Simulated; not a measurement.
# The substitutional impurity Tl_Al in AlN (F-43m) at charge −1, part 2 of 2

Wanted: the geometry of Tl_Al at charge −1 in AlN (F-43m), and the states that it brings. We take a cell of 54 host atoms with 1 Al taken out and 1 Tl put in.

Plane-wave PAW DFT, r2SCAN; relaxation and single points of a defect supercell at fixed charge in a uniform background.

So far: Set-up; Geometry, r2SCAN.

### 3. Single point on the relaxed structure

Level of this step: plane-wave PAW DFT, r2SCAN; single point of a charged defect supercell on the structure relaxed with r2SCAN; PAW set soft_1.

Defect states can disperse in a cell of this size, so the energy is taken again at a 2×2×2 shifted mesh, on the relaxed structure. This run also reports how far each state near the gap is spread, and the spin density at the nuclei.

The sampling is now a 2×2×2 shifted mesh.

Input file qm1_M1.point/input.yaml:

```yaml
crystal:
  checkpoint: "../qm1_M1.relax.run"
  host: checkpoint
total_charge: -1
basis:
  ecutwfc: 500
  xc_grid: 2
hamiltonian:
  xc: r2scan
  pseudopotentials: { kind: paw, paw: { folder: soft_1 } }
kpoints:
  mp_grid: { grid: [2, 2, 2], shift: [0.5, 0.5, 0.5] }
magnetization:
  spin_polarized: true
  initial_magnetization: 1
  spin_locking: { lock_magnetization: hard }
scf:
  occupations: { method: fermi_dirac, width: 0.01 }
  max_iter: 80
output:
  forces: true
  eigenvalues: true
  charged_corrections:
    epsilon: 4.64
    static_epsilon: 8.51
    defect_position: [0.333333, 0.666667, 0.666667]
  eigenstates: { localisation: true }
  populations: true
  efg: {}
checkpoint:
  read: "../qm1_M1.relax.run"
  write: "../qm1_M1.point.run"
  compress: false
  write_wavefunctions: false
  write_every: 100000
```

On the command line:

```bash
$ dft run input.yaml --threads 4 --pin off --max-ram 7536MiB --backend cpu --events-out ev --progress --plain --runs-dir out
```

Numbers of over 12 decimals in the logs are rounded to 6 here.

Log:

```text
[...]
crystal.checkpoint: the structure is that of <dir>, a `relax` run, at its step 7: its result, under r2scan at a charge of -1 e; 54 atoms read, 0 with a starting moment; crystal.structure_sha256 for this input is
Tl: output.efg is read without spin–orbit coupling, which moves field gradients at and beside such atoms by some per cent and up to a factor of two; PAW files take it under magnetization.noncollinear and magnetization.spin_orbit
[...]
Crystal: 54 atoms, lattice volume = 563.102 Å³
Basis set: ecut = 500 eV, 14331 PW (Γ), exchange–correlation on 144×144×144 points (8 copies of the dense FFT grid, shifted against one another)
Bands: 168, of which v1, the nominal top of the filled ones, is band 114 counted from 1 (113 counted from 0)
Symmetry: 1 space group operations
[...]
k-points: 4 of 8 (time reversal used)
[...]
Stability of the state it starts from, as read at its close in the collinear treatment: not read, because the mixer in use, unlike msr1, does not test its closes by its own steps (another_mixer); its run was given moments
Starting moments: Σ|m| = 1 μB on 54 of 54 sites; this step starts from the density that it was given
[...]
SCF iter  13: F=-35970.196765 eV  HF=-35970.196765 eV  |F-HF|=6.84e-10  |Δ(HF+E_count)|=   2.82e-9  Δρ=4.42e-7 (↑4.42e-7 ↓4.18e-7)  dr2=2.69e-9  dr2_τ=3.53e-11  dr2_m=4.08e-11  M=1.000 μB ∫|m|=1.099 μB  ethr=8.82e-12  ⟨swp⟩=3.0  Hψ=2306  notcnv=0
SCF 1 converged in 13 iterations: F = -35970.196765 eV  dr2 = 2.69e-9
[...]
this state was not tested for a lower state beside it, because the mixer in use, unlike msr1, does not test its closes by its own steps (another_mixer; see scf.mixing.algorithm and scf.lower_state_search)
SCF converged after 13 iterations
Magnetization: 1.0000 μB (114.0000 up, 113.0000 down)
Absolute magnetization: 1.0924 μB (∫|ρ↑−ρ↓|, with the PAW one-centre terms)
[...]
Per-site moments (μB) at R_I (Å): [(0.00124451, 0.779883), (0.00125964, 0.781035), (0.00128367, 0.779808), [... 51 left out ...]
Free energy (F): -35970.196765 eV
[...]
Internal energy: -35970.196742 eV  (E = F + TS)
E sigma→0 (E₀):  -35970.196753 eV
Entropy (-TS):   -0.000023 eV (-0.000 meV/atom)
Fermi energy:    11.403073 (↑ 11.407393, ↓ 9.559251) eV
[...]
--- Forces (eV/Å), atoms counted from 1 ---
  atom   1  Al     0.08917593     0.04759631     0.04732296
  atom   2  N     -0.03194825    -0.02160886    -0.02075305
  [... 2 atoms left out ...]
  atom   5  Al     0.14360675    -0.08660830     0.16911573
  [... 7 atoms left out ...]
  atom  13  Al     0.14760604     0.16783833    -0.08890672
  [... 4 atoms left out ...]
  atom  18  N     -0.09899934     0.21116475     0.21031965
  [... 2 atoms left out ...]
  atom  21  Al     0.16839438    -0.08484162     0.14269691
  [... 1 atom left out ...]
  atom  23  Al     0.18030808    -0.10823133     0.18178997
  [... 1 atom left out ...]
  atom  25  Al     0.16852936     0.14774991    -0.08587530
  [... 4 atoms left out ...]
  atom  30  N      0.21131482    -0.10173125     0.20979975
  [... 3 atoms left out ...]
  atom  34  N      0.21316841     0.21261982    -0.10179167
  atom  35  Tl    -0.03053410    -0.03045160    -0.02876520
  atom  36  N     -0.33208318    -0.33471253    -0.33122426
  [... 18 atoms left out ...]
  max |Σ_I F_I| component: 8.94e-3 eV/Å
--- PAW observables at the nuclei: V_zz in 10²¹ V/m², potentials from the cell's mean, atoms counted from 1 ---
  [... 8 lines on atoms farther from the defect left out ...]
  atom   5  Al V_zz =    -1.081529   η = 0.7801   by run symmetry: allowed
            electrostatic potential = -1231.714257 V   contact ρ = 10108.378700 e/Å³   contact ρ_s (e/Å³): all electrons -0.001424, valence -0.001209
  [... 14 lines on atoms farther from the defect left out ...]
  atom  13  Al V_zz =    -1.084711   η = 0.7730   by run symmetry: allowed
[...]
atom  18  N  V_zz =    +1.877666   η = 0.0025   by run symmetry: allowed
[...]
atom  21  Al V_zz =    -1.082763   η = 0.7779   by run symmetry: allowed
[...]
atom  23  Al V_zz =    -1.220621   η = 0.4195   by run symmetry: allowed
[...]
atom  25  Al V_zz =    -1.082392   η = 0.7769   by run symmetry: allowed
[...]
atom  30  N  V_zz =    +1.879250   η = 0.0035   by run symmetry: allowed
[...]
atom  34  N  V_zz =    +1.875713   η = 0.0028   by run symmetry: allowed
[...]
atom  35  Tl V_zz =    +0.129264   η = 0.0890   by run symmetry: allowed
[...]
atom  36  N  V_zz =    +2.133469   η = 0.0017   by run symmetry: allowed
[...]
--- Charged-cell corrections in eV (Makov–Payne, q = -1.000 e, ε = 4.640 of the electrons, 8.510 with the ions) ---
[...]
E_corr1          = +0.542727  (monopole, q²α_M/2εL)
  F Makov-Payne    = n/a  (the rows are of the electrons' constant alone; dft place-levels tells what screens the charge)
[...]
--- Band table (eV; the first three rows and the last of 8) ---
[...]
[... further k-points left out ...]
--- Löwdin populations: 54 sites ---
  site symbol       q [e]    m [muB]
     0     Al      1.9034     0.0116
     1      N      6.0528     0.0037
  [... 2 atoms left out ...]
     4     Al      1.8987     0.0111
  [... 7 atoms left out ...]
    12     Al      1.8986     0.0111
  [... 4 atoms left out ...]
    17      N      6.0204     0.1133
  [... 2 atoms left out ...]
    20     Al      1.8987     0.0112
  [... 1 atom left out ...]
    22     Al      1.9004     0.0135
  [... 1 atom left out ...]
    24     Al      1.8986     0.0111
  [... 4 atoms left out ...]
    29      N      6.0203     0.1131
  [... 3 atoms left out ...]
    33      N      6.0204     0.1140
    34     Tl     12.4157     0.1289
    35      N      6.0188     0.1227
  [... 18 atoms left out ...]
  spilling = 0.007999 (of n_electrons = 227.000000)
```

Run time: 2.4 min. Hardware: 4 threads of Intel Xeon Platinum 8259CL at 2.50GHz (Skylake/Cascade Lake), shared host; peak memory 3.1 GiB; 8.9 min of CPU time.

Reading the cycles: dr2 is the Hartree energy of the density residual (eV), the measure of convergence; HF is the Harris–Foulkes estimate of the energy, which meets the free energy F at convergence.

Under r2SCAN at a 2×2×2 shifted mesh the largest force component on this structure is 0.33 eV/Å, so it isn't at rest in these settings.

From eigenstates.tsv, first k-point; energies on the run's zero. The participation number counts the atoms that a state is spread over, of 54; bands count from 0.

```csv
spin,band,energy (eV),occupation,participation,largest share on,share
down,107,6.760,1.00,25.8,N54,0.09
down,108,6.875,1.00,28.5,N44,0.05
down,109,6.875,1.00,28.5,N2,0.05
down,110,7.238,1.00,6.4,N36,0.34
down,111,7.630,1.00,7.1,N18,0.24
down,112,7.631,1.00,7.1,N34,0.30
down,113,11.495,0.00,11.6,Tl35,0.19
down,114,12.204,0.00,49.1,Al37,0.03
down,115,12.291,0.00,49.2,Al11,0.03
down,116,12.291,0.00,49.2,Al15,0.03
down,117,12.756,0.00,37.3,Tl35,0.09
up,108,6.859,1.00,27.9,N40,0.06
up,109,6.859,1.00,27.9,N2,0.06
up,110,7.037,1.00,7.4,N36,0.31
up,111,7.446,1.00,8.0,N18,0.23
up,112,7.447,1.00,8.0,N34,0.28
up,113,11.041,1.00,9.4,Tl35,0.22
up,114,12.121,0.00,49.7,Al37,0.03
up,115,12.219,0.00,49.5,Al27,0.03
up,116,12.219,0.00,49.5,Al11,0.03
up,117,12.607,0.00,40.6,Tl35,0.08
up,118,12.924,0.00,47.4,N36,0.03
```

Under r2SCAN at the first k-point of a 2×2×2 shifted mesh, the highest filled state is spin up, spread over 9 of 54 atoms, and the lowest empty one, 0.45 eV above it, is spin down, spread over 12 of 54 atoms.

Löwdin populations of the atoms near the centre, and their excess over far atoms of the same element, which can also hold differences between inequivalent host sites (the log counts sites from 0):

```csv
atom,distance from the centre (Å),electrons,excess
Tl35,0.02,12.416,-
N18,2.20,6.020,-0.038
N34,2.20,6.020,-0.038
N30,2.20,6.020,-0.038
N36,2.24,6.019,-0.039
Al5,3.11,1.899,-0.002
Al13,3.11,1.899,-0.002
Al21,3.12,1.899,-0.002
```

The largest moments in the atoms' spheres: N36 0.09, N34 0.09, N18 0.09, N30 0.09, Tl35 0.05, N32 0.00 μB.

Contact couplings A = (2/3) μ0 ge μB gN μN ρs / (2S h), for each element's most abundant magnetic isotope:

```csv
atom,isotope,distance from the centre (Å),contact spin density (e/Å³),A (MHz)
Tl35,205Tl,0.02,95.9,37253.3
N36,14N,2.24,0.980,46.9
N34,14N,2.20,0.888,42.5
N18,14N,2.20,0.885,42.4
N30,14N,2.20,0.883,42.3
Al9,27Al,5.35,0.0350,6.0
Al11,27Al,5.34,0.0327,5.6
Al15,27Al,5.35,0.0326,5.6
Al27,27Al,5.35,0.0326,5.6
N2,14N,5.67,0.0994,4.8
```

From the caveats of place-levels on the r2SCAN run of this state at a 2×2×2 shifted mesh, each cut to its opening words:

- charge −1 (1 μB): it parts from the run at its places by a charge that spreads by about 1.4 Å along one vector (1.3 Å or more is wide), by its potential at epsilon 4.64, taken [...]
- charge −1 (1 μB): a band-filling correction moves a carrier to the host's band edge, which changes its energy by -0.450 eV
- charge −1 (1 μB): its alignment with the host at atomic sites is doubtful: the mean over the far sites moves by +0.2700 eV from their farther parts to their nearer, more than [...]
- charge −1 (1 μB): the host's ions (past the first shell or, of a walk that freed a part, those that it held) aren't shown at rest: they stand up to 0.036 Å off their sites, 1.13 [...]
- charge −1 (1 μB): flagged: stability check not made

### 4. Summary of results

- charge: −1
- total moment: 1.00 μB, locked in the input
- energy gained in the first finished relaxation of this state as set up: 6.05 eV, from the randomly displaced start
- largest displacement from the ideal sites: 0.35 Å
- neighbours of Tl35: N 2.21, N 2.21, N 2.21, N 2.22, Al 3.10, Al 3.10, Al 3.10, Al 3.12, Al 3.12, Al 3.12, Al 3.12, Al 3.12, Al 3.12, Al 3.14 Å
- move of Tl35 off its site: 0.03 Å
- highest filled state at the first k-point: spin up, spread over 9 of 54 atoms
- lowest empty state at the first k-point: 0.45 eV above it, spin down, spread over 12 of 54 atoms

In words: At charge −1 the cell relaxes by 6.05 eV from its start (a figure that depends in part on that start) in its first finished relaxation; after the last one (r2SCAN) atoms stand up to 0.35 Å from the ideal sites; at the first k-point the highest filled state is spread over 9 of 54 atoms and the lowest empty one lies 0.45 eV above it. place-levels (r2SCAN) holds charge −1 at 1 μB, and puts (0/−1) at 4.19 eV (with band filling) and (−1/−2) at 4.27 eV (with band filling) above the valence top, with a gap of 3.92 eV. The energy fell by 6.053 eV from the randomly displaced start; against the sites as typed, N36 ends farthest off, by 0.35 Å, once the mean shift is taken out. Against a neutral run at the same places, place-levels reads the difference in charge as wide (1.43 Å where it is widest against the cell, wide from 1.31 Å); the carrier so read can be that of either run. Under r2SCAN at a 2×2×2 shifted mesh, the place-levels run that reads this state adds a band-filling term of -0.45 eV, which it does where it finds carriers beyond a band edge of the host. Limits: r2SCAN makes the gap too small and tends to spread out bound carriers; spin–orbit coupling, which can matter with heavy atoms, is left out; force components of up to 0.33 eV/Å remain in a run at the final settings.

[Logs are printed without paths, hosts, clocks, repeated set-up lines and the standing remarks that a program may print on its own settings, such as how far it seeks lower states.]

[Hosts, paths, dates, database ids (printed as entryN), source tags and the programs' standing remarks are cut or masked in the printed files.]

[A defect's name tells the site on which it was built; relaxed atoms can leave that site.]

[For some hosts the program warned that the k-mesh of the response run may be too coarse for force constants and the static dielectric constant; such warnings are not shown here.]
